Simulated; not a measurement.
# Sb_Si in SiC (F-43m), charge −1, part 2 of 2

Wanted: the geometry of Sb_Si at charge −1 in SiC (F-43m), and the states that it brings. We take a cell of 54 host atoms with 1 Si taken out and 1 Sb put in.

Plane-wave PAW DFT, r2SCAN; relaxation and single points of a defect supercell at fixed charge in a uniform background.

So far: Set-up; Relaxing the atoms, r2SCAN.

## Step 3: Single point on the relaxed structure

Level of this step: plane-wave PAW DFT, r2SCAN; single point of a charged defect supercell on the structure relaxed with r2SCAN; PAW set soft_1.

This run also reports how far each state near the gap is spread.

File qm1.point/input.yaml:

```yaml
crystal:
  checkpoint: "../qm1.relax.run"
  host: checkpoint
total_charge: -1
basis:
  ecutwfc: 500
  xc_grid: 2
hamiltonian:
  xc: r2scan
  pseudopotentials: { kind: paw, paw: { folder: soft_1 } }
kpoints:
  mp_grid: { grid: [2, 2, 2], shift: [0.5, 0.5, 0.5] }
scf:
  occupations: { method: fixed }
  max_iter: 60
output:
  forces: true
  eigenvalues: true
  charged_corrections:
    epsilon: 7.06
    static_epsilon: 10.43
    defect_position: [0.333333, 0.666667, 0.666667]
  eigenstates: { localisation: true }
  populations: true
  band_densities: [{ bands: [v1, v1] }, { bands: [c1, c1] }]
  write_density: true
  write_potential: true
  volumetric_format: npy
  elf: true
checkpoint:
  read: "../qm1.relax.run"
  write: "../qm1.point.run"
  compress: false
  write_wavefunctions: false
  write_every: 100000
```

Run with:

```sh
$ dft run input.yaml --threads 4 --pin off --max-ram 7536MiB --backend cpu --events-out ev --progress --plain --runs-dir out
```

Numbers of over 12 decimals in the logs are rounded to 6 here.

Output:

```text
[...]
crystal.checkpoint: the structure is that of <dir>, a `relax` run, at its step 5: its result, under r2scan at a charge of -1 e; 54 atoms read, 0 with a starting moment; crystal.structure_sha256 for this input is
[...]
Crystal: 54 atoms, lattice volume = 558.142 Å³
Basis set: ecut = 500 eV, 14163 PW (Γ), exchange–correlation on 144×144×144 points (8 copies of the dense FFT grid, shifted against one another)
Bands: 168, of which v1, the nominal top of the filled ones, is band 114 counted from 1 (113 counted from 0)
Symmetry: 1 space group operations
[...]
k-points: 4 of 8 (time reversal used)
[...]
SCF iter   1: F=—  HF=-29909.357765 eV  |F-HF|=—  |Δ(HF+E_count)|=         —  Δρ=2.58e-6  dr2=3.30e-8  dr2_τ=7.01e-10  ethr=4.58e-11  ⟨swp⟩=3.0  Hψ=1583  notcnv=0
[...]
SCF iter   2: F=-29909.357765 eV  HF=-29909.357765 eV  |F-HF|=4.89e-9  |Δ(HF+E_count)|=   8.73e-9  Δρ=1.64e-6  dr2=1.35e-8  dr2_τ=2.20e-10  ethr=1.45e-11  ⟨swp⟩=7.2  Hψ=3298  notcnv=0
SCF 1 converged in 2 iterations: F = -29909.357765 eV  dr2 = 1.35e-8
[...]
SCF converged after 2 iterations
Free energy (F): -29909.357765 eV
[...]
Internal energy: -29909.357765 eV  (E = F + TS)
E sigma→0 (E₀):  -29909.357765 eV
Fermi energy:    12.390816 eV
[...]
--- Forces (eV/Å), atoms counted from 1 ---
  atom   1  Si    -0.00203224    -0.00011140     0.00375535
  atom   2  C      0.00153881     0.00041003    -0.00129247
  [... 14 atoms left out ...]
  atom  17  Si    -0.00201916    -0.00066480    -0.00104541
  atom  18  C     -0.00072830     0.00105894     0.00172719
  [... 2 atoms left out ...]
  atom  21  Si    -0.00031348     0.00122177    -0.00656028
  [... 7 atoms left out ...]
  atom  29  Si     0.00166035     0.00348747     0.00125722
  atom  30  C     -0.00130627     0.00120035     0.00167792
  [... 2 atoms left out ...]
  atom  33  Si    -0.00162841     0.00096991    -0.00034119
  atom  34  C      0.00060582     0.00082184     0.00032347
  atom  35  Sb     0.00172504    -0.00352512    -0.00185557
  atom  36  C      0.00073622    -0.00087352    -0.00091320
  [... 14 atoms left out ...]
  atom  51  Si    -0.00331840    -0.00196349     0.00241104
  [... 3 atoms left out ...]
  max |Σ_I F_I| component: 4.77e-3 eV/Å
--- Charged-cell corrections in eV (Makov–Payne, q = -1.000 e, ε = 7.060 of the electrons, 10.430 with the ions) ---
[...]
E_corr1          = +0.357746  (monopole, q²α_M/2εL)
  F Makov-Payne    = n/a  (the rows are of the electrons' constant alone; dft place-levels tells what screens the charge)
[...]
--- Band table (eV) ---
[...]
[... further k-points left out ...]
--- Löwdin populations: 54 sites ---
  site symbol       q [e]
     0     Si      2.9740
     1      C      4.9855
  [... 14 atoms left out ...]
    16     Si      2.9782
    17      C      5.0053
  [... 2 atoms left out ...]
    20     Si      2.9749
  [... 7 atoms left out ...]
    28     Si      2.9783
    29      C      5.0053
  [... 2 atoms left out ...]
    32     Si      2.9782
    33      C      5.0053
    34     Sb     13.4739
    35      C      5.0130
  [... 14 atoms left out ...]
    50     Si      2.9749
  [... 3 atoms left out ...]
  spilling = 0.010730 (of n_electrons = 228.000000)
--- Band densities, each state counted as filled ---
  window                                       electrons  max residual (eV)  cut levels
  bands: [v1, v1]                               2.000000             2.6e-9           0
  bands: [c1, c1]                               2.000000             3.2e-5           1
```

The job ended after 27 s (4 threads of Intel Xeon Platinum 8259CL at 2.50GHz (Skylake/Cascade Lake), shared host; peak memory 2.5 GiB; 1.7 min of CPU time).

From eigenstates.tsv, first k-point; energies on the run's zero. The participation number counts the atoms that a state is spread over, of 54; bands count from 0.

```
spin  band  energy (eV)  occupation  participation  largest share on  share
both   108        8.941        2.00           42.0               C38   0.04
both   109        9.062        2.00           41.3               C10   0.04
both   110        9.062        2.00           41.3               C42   0.04
both   111        9.595        2.00           40.7               C40   0.03
both   112        9.595        2.00           40.7               C42   0.03
both   113       12.391        2.00           48.9              Sb35   0.04
both   114       12.529        0.00           50.0              Sb35   0.03
both   115       12.529        0.00           50.1              Sb35   0.03
both   116       13.129        0.00           46.8              Sb35   0.05
both   117       13.275        0.00           49.8              Sb35   0.04
both   118       13.275        0.00           49.8              Sb35   0.04
```

Under r2SCAN at the first k-point of a 2×2×2 shifted mesh, the highest filled state is spread over 49 of 54 atoms, and the lowest empty one, 0.14 eV above it, is spread over 50 of 54 atoms.

Löwdin populations of the atoms near the centre, and their excess over far atoms of the same element, which can also hold differences between inequivalent host sites (the log counts sites from 0):

```
atom  distance from the centre (Å)  electrons  excess
Sb35                          0.02     13.474       -
 C36                          2.04      5.013   0.023
 C34                          2.05      5.005   0.015
 C30                          2.06      5.005   0.015
 C18                          2.06      5.005   0.015
Si33                          3.11      2.978   0.006
Si51                          3.12      2.975   0.002
Si29                          3.12      2.978   0.006
```

Smooth density of the highest filled band in the ac plane at fractional y = 0.667, through the centre, with atoms of Si and Sb within 0.45 Å of it.

Ten steps, logarithmic in the rise over the least value, from '0' (0.09 × 1e-2 Å⁻³) to '9' (1.68 × 1e-2 Å⁻³), each cell a mean:
```
25777788634666777435666776
44788888753667777645677777
54678888753466777654666666
55667787655556676655566666
56676677656765666555556666
55665444446765456544554566
32455557754665434324554334
14667777885466665236776663
35788998786467787537888887
54789999875577888746888888
63578999974477888744788887
64367899874567887753577777
54446788865667788754556676
43443478754666677643454566
20344335532565455522454333
12455665214555553115666653
33566788625666676436777776
52567788754666677646888887
63467888763566677645788887
64457788764466676654678887
65456788765556676655667887
53444578765555566655555677
30344335543455444444554445
04666665213556664125565552
```
Columns run along a (9.2 Å), rows up along c (9.2 Å). Atoms in or near the plane, at fractional coordinates: Si at (0.00, 0.01), Si at (0.00, 0.33), Si at (0.00, 0.67), Si at (0.33, 0.01), Si at (0.33, 0.33), Sb at (0.33, 0.67), Si at (0.67, 0.00), Si at (0.67, 0.33), Si at (0.67, 0.67).

Smooth density of the lowest empty band in the ac plane at fractional y = 0.667, through the centre, with atoms of Si and Sb within 0.45 Å of it.

Values in units of 1e-2 Å⁻³, 13 rows by 16 columns, each cell a mean:
```
0.1 0.5 0.7 0.7 0.5 0.2 0.3 0.5 0.5 0.4 0.2 0.2 0.4 0.4 0.4 0.3
0.3 0.2 0.5 0.8 0.7 0.4 0.3 0.4 0.5 0.5 0.4 0.1 0.3 0.4 0.4 0.4
0.4 0.4 0.3 0.6 0.8 0.5 0.7 0.7 0.4 0.5 0.4 0.2 0.4 0.4 0.4 0.5
0.2 0.3 0.3 0.2 0.4 0.6 0.4 0.6 0.4 0.2 0.3 0.2 0.5 0.5 0.3 0.3
0.2 0.9 1.0 0.7 0.5 0.9 0.5 0.6 0.5 0.4 0.2 0.3 0.9 0.8 0.6 0.3
0.2 0.4 1.0 1.3 1.0 0.3 0.2 0.7 0.9 0.7 0.5 0.2 0.6 0.8 0.7 0.5
0.3 0.3 0.3 0.8 1.2 0.7 0.3 0.3 0.5 0.7 0.6 0.4 0.3 0.4 0.5 0.5
0.3 0.4 0.3 0.2 0.7 0.7 0.3 0.4 0.2 0.3 0.5 0.3 0.4 0.3 0.2 0.4
0.1 0.3 0.4 0.4 0.3 0.2 0.3 0.5 0.4 0.2 0.1 0.2 0.5 0.5 0.3 0.2
0.2 0.3 0.6 0.6 0.6 0.3 0.3 0.5 0.5 0.4 0.3 0.2 0.7 0.8 0.7 0.5
0.3 0.3 0.4 0.7 0.9 0.6 0.5 0.4 0.4 0.4 0.4 0.4 0.4 0.6 0.8 0.7
0.4 0.4 0.3 0.4 0.9 0.8 0.5 0.4 0.2 0.4 0.4 0.5 0.7 0.4 0.5 0.7
0.2 0.4 0.4 0.3 0.2 0.2 0.2 0.2 0.2 0.1 0.2 0.2 0.4 0.4 0.2 0.2
```
Columns run along a (9.2 Å), rows up along c (9.2 Å). Atoms in or near the plane, at fractional coordinates: Si at (0.00, 0.01), Si at (0.00, 0.33), Si at (0.00, 0.67), Si at (0.33, 0.01), Si at (0.33, 0.33), Sb at (0.33, 0.67), Si at (0.67, 0.00), Si at (0.67, 0.33), Si at (0.67, 0.67).

Electrostatic potential energy in the ac plane at fractional y = 0.667, through the centre, with atoms of Si and Sb within 0.45 Å of it. With pseudopotentials it is smooth inside the atoms' cores, unlike the true potential.

Values in eV, 13 rows by 16 columns, each cell a mean:
```
-19 -14   8  10  -4 -17 -20   2  11   2 -15 -20  -7  10   8 -11
  4   3   9  10   9   6   2   7  11  11   8   1   4  10  11  10
  6   0   6   3  -5   1   4   1   8   4   4   5  -2   7   6   3
-14   2   6  -7 -26 -25 -11   4   6 -14 -19 -12   2   5  -8 -20
-13 -14   8   3 -21 -27 -26  -4   9  -3 -15 -17  -8   9   2 -17
 -8  -4   8  11   4 -11 -17  -2   9  10   2  -9  -1  10  11   5
  8   1   7  10   8   8   5   6   9   9   9   6   2   9   9   8
 -8   1   1   2 -15 -11   2   1   5  -9 -15  -3  -1   4  -4 -18
-10 -11   9   5 -18  -7 -16   5   9  -9 -12 -15  -3   9  -1 -17
-16 -12   7  11   2 -14 -17   3  11   8  -9 -18  -7   9  10  -3
  8   4   9  11  10   9   4   7  11  10  10   6   4  10  10  10
  0  -1   1   4  -9  -4   1  -3   6  -4  -6   3  -3   4  -1 -10
-14  -4   7   3 -20 -10 -12   5   7 -15 -13 -15   2   8  -7 -17
```
Columns run along a (9.2 Å; values clipped at the 3rd and 97th percentile), rows up along c (9.2 Å). Atoms in or near the plane, at fractional coordinates: Si at (0.00, 0.01), Si at (0.00, 0.33), Si at (0.00, 0.67), Si at (0.33, 0.01), Si at (0.33, 0.33), Sb at (0.33, 0.67), Si at (0.67, 0.00), Si at (0.67, 0.33), Si at (0.67, 0.67).

From the caveats of place-levels on the r2SCAN run of this state at a 2×2×2 shifted mesh, each cut to its opening words:

- charge −1: it parts from the run at its places by a charge that spreads by about 3.1 Å along one vector (1.3 Å or more is wide), by its potential at epsilon 7.06, taken [...]
- charge −1: a band-filling correction moves a carrier to the host's band edge, which changes its energy by -0.900 eV

## Step 4: Summary of results

| Quantity | Value |
| --- | --- |
| charge | −1 |
| total moment | none, the run has no spin polarisation |
| energy gained in the first finished relaxation of this state as set up | 3.83 eV, from the randomly displaced start |
| largest displacement from the ideal sites | 0.17 Å |
| neighbours of Sb35 | C 2.05, C 2.05, C 2.05, C 2.06, Si 3.10, Si 3.10, Si 3.10, Si 3.12, Si 3.12, Si 3.12, Si 3.12, Si 3.13, Si 3.13, Si 3.14 Å |
| move of Sb35 off its site | 0.02 Å |
| highest filled state at the first k-point | spread over 49 of 54 atoms |
| lowest empty state at the first k-point | 0.14 eV above it, spread over 50 of 54 atoms |

**Reading.** At charge −1 the cell relaxes by 3.83 eV from its start (a figure that depends in part on that start) in its first finished relaxation; after the last one (r2SCAN) atoms stand up to 0.17 Å from the ideal sites; at the first k-point the highest filled state is spread over 49 of 54 atoms and the lowest empty one lies 0.14 eV above it. place-levels (r2SCAN) holds charge −1 at 0 μB (lowest) and 2 μB (0.82 eV over the lowest), and puts (0/−1) at 1.75 eV (with band filling) (no change of the lowest state) above the valence top, with a gap of 1.71 eV. The energy fell by 3.831 eV from the randomly displaced start; against the sites as typed, C30 ends farthest off, by 0.17 Å, once the mean shift is taken out. Against a neutral run at the same places, place-levels reads the difference in charge as wide (3.09 Å where it is widest against the cell, wide from 1.31 Å); the carrier so read can be that of either run. Under r2SCAN at a 2×2×2 shifted mesh, the place-levels run that reads this state adds a band-filling term of -0.90 eV, which it does where it finds carriers beyond a band edge of the host. What this leaves open: r2SCAN makes the gap too small and tends to spread out bound carriers; spin–orbit coupling, which can matter with heavy atoms, is left out.

[Logs are printed without paths, hosts, clocks, repeated set-up lines and the standing remarks that a program may print on its own settings, such as how far it seeks lower states.]

[Hosts, paths, dates, database ids (printed as entryN), source tags and the programs' standing remarks are cut or masked in the printed files.]

[A defect's name tells the site on which it was built; relaxed atoms can leave that site.]

[For some hosts the program warned that the k-mesh of the response run may be too coarse for force constants and the static dielectric constant; such warnings are not shown here.]
